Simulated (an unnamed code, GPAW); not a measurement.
**How little is enough? Convergence of the optics of ZnF2 (model structure)**

Which mesh, basis and number of bands does the spectrum of ZnF2 (model structure) need? The cell is first relaxed with the unnamed code.

Calculated with GPAW 26.7.0; DFT, PBE, plane-wave PAW (GPAW data sets), scalar-relativistic, RPA, optical limit.

Report form: the programs' logs are mostly left out.

## (1) The structure

The cell holds 3 atoms: 1 Zn and 2 F. Cell: a = 2.781 Å, b = 2.781 Å, c = 27.809 Å, α = 90.0°, β = 90.0°, γ = 90.0°. All Cl replaced by F in a single layer of ZnCl2. Vacuum lies along c. The height across the vacuum is the one that the program set for its solve, not the one typed.

## (2) Relaxation

The structure was built or cut out here, so it is relaxed before any spectrum is computed.

File input.yaml:

```yaml
crystal:
  lattice:
    - [2.78067485, 0.0, 0.0]
    - [0.0, 2.78067485, 0.0]
    - [0.0, 0.0, 18.6675]
  atoms:
    - { symbol: Zn, position: [0.0, 0.0, 0.5] }
    - { symbol: F, position: [0.5, 0.0, 0.55369536] }
    - { symbol: F, position: [0.0, 0.5, 0.44630464] }
  periodic: [true, true, false]
kpoints:
  mp_grid: { grid: [8, 8, 1] }
scf:
  occupations: { method: fermi_dirac, width: 0.05 }
hamiltonian:
  xc: pbe
output:
  forces: true
  stress: true
relax:
  f_tol: 0.02
  max_steps: 50
  cell: {}
```

On the command line:

```bash
$ dft run input.yaml --threads 1 --pin off --max-ram 5120MiB --backend cpu --events-out ev --progress --plain --runs-dir out
```

Wall time 80 s (1 thread of Arm Neoverse V1, shared host); peak memory 0.43 GiB.

The relaxation ends with a largest force component of 6.1e-4 eV/Å.

## (3) Ground state

The self-consistent density comes first; it also tells whether there is a gap, which decides the occupations and the need for a Drude term.

The cell differs from the one that the last finished run ended in (c 27.809 → 18.668 Å).

File gs.py:

```python
from ase import Atoms
from ase.dft.bandgap import bandgap
from gpaw import GPAW, PW, FermiDirac

atoms = Atoms(['Zn', 'F', 'F'],
              cell=[[3.405888391000, 0.000000000000, 0.000000000000],
                    [0.000000000000, 3.405888391000, 0.000000000000],
                    [0.000000000000, 0.000000000000, 18.667500000000]],
              scaled_positions=[[1.000000000000, 0.000000000000, 0.500000000000],
                                [0.500000000000, 1.000000000000, 0.549157149200],
                                [1.000000000000, 0.500000000000, 0.450842850800]],
              pbc=[True, True, False])
atoms.calc = GPAW(mode=PW(500), xc='PBE', kpts={'size': (7, 7, 1), 'gamma': True},
                  occupations=FermiDirac(0.05), maxiter=150, txt='gs.txt')
print('energy (eV)', atoms.get_potential_energy())
print('Fermi level (eV)', atoms.calc.get_fermi_level())
print('valence electrons', atoms.calc.get_number_of_electrons())
print('gap (eV)', bandgap(atoms.calc, output=None)[0])
print('direct gap (eV)', bandgap(atoms.calc, direct=True, output=None)[0])
atoms.calc.write('gs.gpw')
```

On the command line:

```bash
$ OMP_NUM_THREADS=1 python gs.py
```

There is a gap, 4.42 eV on this mesh (points off the mesh can give less), so no carriers' term is needed.

## (4) Bands for the response

At the fixed density, many empty bands are solved on the mesh of the response, since the spectrum sums over them.

File nscf.py:

```python
from ase.dft.bandgap import bandgap
from gpaw import GPAW, FermiDirac

calc = GPAW('gs.gpw').fixed_density(kpts={'size': (17, 17, 1), 'gamma': True}, nbands=64, convergence={'bands': 58},
                                    occupations=FermiDirac(0.001), txt='nscf.txt')
print('gap (eV)', bandgap(calc, output=None)[0])
print('direct gap (eV)', bandgap(calc, direct=True, output=None)[0])
print('top band over the Fermi level (eV)', min(calc.get_eigenvalues(kpt=k)[57] for k in range(len(calc.get_ibz_k_points()))) - calc.get_fermi_level())
calc.write('full.gpw', mode='all')
```

On the command line:

```bash
$ OMP_NUM_THREADS=1 python nscf.py
```

## (5) Dielectric function, RPA

Transitions between filled and empty bands, summed over the zone, give the optical response, so mesh, band count and broadening shape it.

The induced potential is part of this response.

File df.py:

```python
from gpaw.response.df import DielectricFunction

df = DielectricFunction('full.gpw', frequencies={'type': 'nonlinear', 'domega0': 0.03, 'omega2': 8},
                        ecut=60,
                        eta=0.15,
                        nbands=58,
                        truncation='2D',
                        txt='df.txt')
for direction in ['x']:
    df.get_polarizability(xc='RPA', direction=direction, filename=f'df_{direction}.csv')
```

On the command line:

```bash
$ OMP_NUM_THREADS=1 python df.py
```

Values under the direct gap are tails of Lorentzian lines. The absorbance of the free sheet, E ∥ x by photon energy; read off at these points:

| photon energy (eV) | absorbance of the free sheet, E ∥ x (%) |
| --- | --- |
| 0.50 | 2.4e-4 |
| 1.00 | 0.00101 |
| 1.50 | 0.00244 |
| 2.00 | 0.00482 |
| 2.50 | 0.00877 |
| 3.00 | 0.0158 |
| 3.50 | 0.0303 |
| 4.00 | 0.0721 |
| 4.50 | 0.408 |
| 5.00 | 1.12 |
| 5.50 | 1.03 |
| 6.00 | 0.987 |
| 6.50 | 0.989 |
| 7.00 | 1.06 |
| 7.50 | 1.27 |
| 7.91 | 1.67 |
| 8.00 | 1.61 |
| 8.50 | 1.36 |
| 9.00 | 2.06 |
| 9.50 | 2.48 |
| 10.00 | 2.39 |
| 10.50 | 2.50 |
| 11.00 | 3.40 |
| 11.10 | 3.49 |
| 11.50 | 3.31 |
| 12.00 | 2.94 |
| 12.50 | 3.05 |
| 13.00 | 2.97 |
| 13.50 | 2.78 |
| 14.00 | 2.90 |
| 14.50 | 3.41 |

The absorbance of the free sheet, E ∥ x has a distinct peak at 11.1 eV. 

## (6) K-mesh of the sum at mesh points

A plain sum over mesh points converges slowly, because sharp features of the joint density of states are sampled at few places.

df.py is that of step 5.

Each run of this series follows a band step on its own mesh, and only the first axis is run.

| k-mesh of the sum at mesh points | static polarisability along x (Å) | against the last (%) | curve against the last (%) |
| --- | --- | --- | --- |
| 7×7×1 | 0.3621 | -0.02 | 8.0 |
| 9×9×1 | 0.3621 | -0.01 | 5.8 |
| 11×11×1 | 0.3621 | -0.01 | 3.7 |
| 17×17×1 | 0.3622 | +0.00 | 0.0 |

The curve's departure is the area between Im ε of a run and of the last, over the area under the last, as far as both reach.

The absorbance of the free sheet has structure finer than the step of the table below, so its rows give means over 0.5 eV, whole bins alone (the curve runs from 0 to 15.0 eV). Peaks (eV: height): 7×7×1 5.08: 1.45, 6.12: 1.37, 7.79: 1.81, 11.10: 3.63, 12.83: 3.28; 11×11×1 11.03: 3.39; 17×17×1 11.10: 3.49.

The runs together. The absorbance of the free sheet by photon energy; means over each step:

| photon energy (eV) | 7×7×1 (%) | 11×11×1 (%) | 17×17×1 (%) |
| --- | --- | --- | --- |
| 0.5 | 2.6e-4 | 2.6e-4 | 2.6e-4 |
| 1.0 | 0.00104 | 0.00104 | 0.00104 |
| 1.5 | 0.00248 | 0.00248 | 0.00248 |
| 2.0 | 0.00489 | 0.00488 | 0.00488 |
| 2.5 | 0.00891 | 0.00889 | 0.00889 |
| 3.0 | 0.0161 | 0.0161 | 0.0161 |
| 3.5 | 0.0314 | 0.0312 | 0.0312 |
| 4.0 | 0.0809 | 0.0784 | 0.0784 |
| 4.5 | 0.473 | 0.473 | 0.474 |
| 5.0 | 1.16 | 1.11 | 1.10 |
| 5.5 | 1.01 | 1.08 | 1.09 |
| 6.0 | 1.06 | 1.04 | 1.02 |
| 6.5 | 1.04 | 0.941 | 1.00 |
| 7.0 | 0.916 | 1.13 | 1.06 |
| 7.5 | 1.42 | 1.29 | 1.31 |
| 8.0 | 1.45 | 1.54 | 1.56 |
| 8.5 | 1.52 | 1.42 | 1.43 |
| 9.0 | 2.07 | 2.03 | 2.04 |
| 9.5 | 2.38 | 2.48 | 2.45 |
| 10.0 | 2.43 | 2.40 | 2.40 |
| 10.5 | 2.60 | 2.56 | 2.61 |
| 11.0 | 3.29 | 3.31 | 3.31 |
| 11.5 | 3.34 | 3.29 | 3.28 |
| 12.0 | 2.85 | 2.99 | 2.98 |
| 12.5 | 3.08 | 2.99 | 3.01 |
| 13.0 | 3.08 | 2.99 | 2.95 |
| 13.5 | 2.60 | 2.81 | 2.81 |
| 14.0 | 2.90 | 2.94 | 2.93 |
| 14.5 | 3.58 | 3.33 | 3.37 |

Even the cheapest run, 7×7×1, lies within 1 % of the last. The whole curve is within 5 % from 11×11×1 on.

## (7) Number of bands

Each empty band adds transitions at higher energy and a little to the static response.

Edit df.py of step 6 so:

```diff
@@ -5,3 +5,3 @@
                         eta=0.15,
-                        nbands=58,
+                        nbands=17,
                         truncation='2D',
```

The other runs of the series differ from it in this setting alone.

| number of bands | static polarisability along x (Å) | against the last (%) |
| --- | --- | --- |
| 17 bands | 0.2344 | -35.27 |
| 20 bands | 0.2596 | -28.31 |
| 27 bands | 0.3166 | -12.58 |
| 40 bands | 0.348 | -3.91 |
| 58 bands | 0.3622 | +0.00 |

The runs together. The absorbance of the free sheet by photon energy; read off at these points:

| photon energy (eV) | 17 bands (%) | 27 bands (%) | 58 bands (%) |
| --- | --- | --- | --- |
| 0.250 | 5.4e-5 | 5.9e-5 | 6.0e-5 |
| 0.500 | 2.2e-4 | 2.4e-4 | 2.4e-4 |
| 0.750 | 5.0e-4 | 5.5e-4 | 5.6e-4 |
| 1.000 | 9.2e-4 | 9.9e-4 | 0.00101 |
| 1.250 | 0.00148 | 0.00160 | 0.00163 |
| 1.500 | 0.00222 | 0.00240 | 0.00244 |
| 1.750 | 0.00318 | 0.00342 | 0.00348 |
| 2.000 | 0.00441 | 0.00473 | 0.00482 |
| 2.250 | 0.00601 | 0.00643 | 0.00653 |
| 2.500 | 0.00811 | 0.00863 | 0.00877 |
| 2.750 | 0.0109 | 0.0116 | 0.0117 |
| 3.000 | 0.0148 | 0.0156 | 0.0158 |
| 3.250 | 0.0203 | 0.0213 | 0.0216 |
| 3.500 | 0.0287 | 0.0299 | 0.0303 |
| 3.750 | 0.0426 | 0.0441 | 0.0447 |
| 4.000 | 0.0693 | 0.0713 | 0.0721 |
| 4.250 | 0.135 | 0.138 | 0.140 |
| 4.500 | 0.398 | 0.404 | 0.408 |
| 4.750 | 0.966 | 0.978 | 0.988 |
| 5.000 | 1.09 | 1.11 | 1.12 |
| 5.250 | 1.11 | 1.12 | 1.13 |
| 5.318 | 1.12 | 1.13 | 1.14 |
| 5.500 | 1.01 | 1.02 | 1.03 |

The last two runs still differ by 3.9 %, so the number of bands isn't converged to 1 % within this series.

## (8) Local-field cutoff

This series holds local fields. The dielectric matrix grows with this cutoff, and its cost grows faster.

Edit df.py of step 7 so:

```diff
@@ -3,5 +3,5 @@
 df = DielectricFunction('full.gpw', frequencies={'type': 'nonlinear', 'domega0': 0.03, 'omega2': 8},
-                        ecut=60,
+                        ecut=10,
                         eta=0.15,
-                        nbands=17,
+                        nbands=58,
                         truncation='2D',
```

The other runs of the series differ from it in this setting alone.

| local-field cutoff | static polarisability along x (Å) | against the last (%) | curve against the last (%) |
| --- | --- | --- | --- |
| 10 eV | 0.3768 | +4.78 | 7.8 |
| 20 eV | 0.366 | +1.80 | 3.3 |
| 40 eV | 0.3624 | +0.80 | 1.6 |
| 60 eV | 0.3622 | +0.72 | 1.5 |
| 100 eV | 0.3596 | +0.00 | 0.0 |

The absorbance of the free sheet has structure finer than the step of the table below, so its rows give means over 0.5 eV, whole bins alone (the curve runs from 0 to 15.0 eV). Peaks (eV: height): 10 eV 11.03: 3.84; 40 eV 11.10: 3.50; 100 eV 11.10: 3.51.

The runs together. Table of absorbance of the free sheet by photon energy; means over each step:

| photon energy (eV) | 10 eV (%) | 40 eV (%) | 100 eV (%) |
| --- | --- | --- | --- |
| 0.5 | 2.7e-4 | 2.7e-4 | 2.6e-4 |
| 1.0 | 0.00107 | 0.00104 | 0.00102 |
| 1.5 | 0.00254 | 0.00249 | 0.00242 |
| 2.0 | 0.00500 | 0.00490 | 0.00477 |
| 2.5 | 0.00910 | 0.00894 | 0.00867 |
| 3.0 | 0.0164 | 0.0162 | 0.0156 |
| 3.5 | 0.0318 | 0.0315 | 0.0302 |
| 4.0 | 0.0799 | 0.0794 | 0.0753 |
| 4.5 | 0.486 | 0.484 | 0.451 |
| 5.0 | 1.10 | 1.11 | 1.05 |
| 5.5 | 1.08 | 1.09 | 1.07 |
| 6.0 | 1.01 | 1.02 | 1.01 |
| 6.5 | 0.982 | 0.993 | 0.990 |
| 7.0 | 1.04 | 1.05 | 1.05 |
| 7.5 | 1.30 | 1.30 | 1.30 |
| 8.0 | 1.54 | 1.53 | 1.55 |
| 8.5 | 1.51 | 1.41 | 1.40 |
| 9.0 | 2.34 | 2.04 | 1.98 |
| 9.5 | 2.78 | 2.46 | 2.41 |
| 10.0 | 2.73 | 2.40 | 2.38 |
| 10.5 | 3.00 | 2.61 | 2.61 |
| 11.0 | 3.68 | 3.31 | 3.33 |
| 11.5 | 3.46 | 3.27 | 3.35 |
| 12.0 | 3.07 | 2.96 | 3.06 |
| 12.5 | 3.14 | 3.01 | 3.07 |
| 13.0 | 3.13 | 2.95 | 2.98 |
| 13.5 | 3.04 | 2.82 | 2.84 |
| 14.0 | 3.28 | 2.94 | 2.94 |
| 14.5 | 3.89 | 3.40 | 3.37 |

From 40 eV on, the result stays within 1 % of the last run. The whole curve is within 5 % from 20 eV on.

## (9) What came out

```yaml
k_mesh_of_the_sum_at_mesh_points: 7×7×1 (0.3621 Å)
number_of_bands: not converged (0.3622 Å)
local_field_cutoff: 40 eV (0.3624 Å)
```

In words: Settings that hold the static response within 1 %: local-field cutoff: 40 eV; k-mesh of the sum at mesh points: 7×7×1. Not converged here: number of bands. The static response is most sensitive to the number of bands, where the cheapest run is off by 35.3 %. For the whole curve within 5 %: k-mesh of the sum at mesh points: 11×11×1; local-field cutoff: 20 eV. Converging each setting alone doesn't prove that they hold together. Convergence concerns the numerics only. Excitons and phonon-assisted transitions are missing; PBE gaps are as a rule too small, which pulls the onset down and the polarisability up. The sum runs over mesh points, so small or evenly spaced maxima can still be ripples of the mesh. GPAW gives the polarisability directly, with the Coulomb interaction cut off across the sheet. In this version of GPAW the matrix elements of the optical limit are incomplete, which can lower ε − 1 by up to a tenth where first-row anions or d states rule, and shift it by more in d metals. Besides steps told in other documents, this task had 1 step that the program refused or didn't finish; those not told in a step above aren't shown.

[Machine, clock and banner lines and Python warnings are left out of the logs.]

[Logs are printed without paths, hosts, clocks, repeated set-up lines and the standing remarks that a program may print on its own settings, such as how far it seeks lower states.]

[Hosts, paths, dates, database ids (printed as entryN), source tags and the programs' standing remarks are cut or masked in the printed files.]
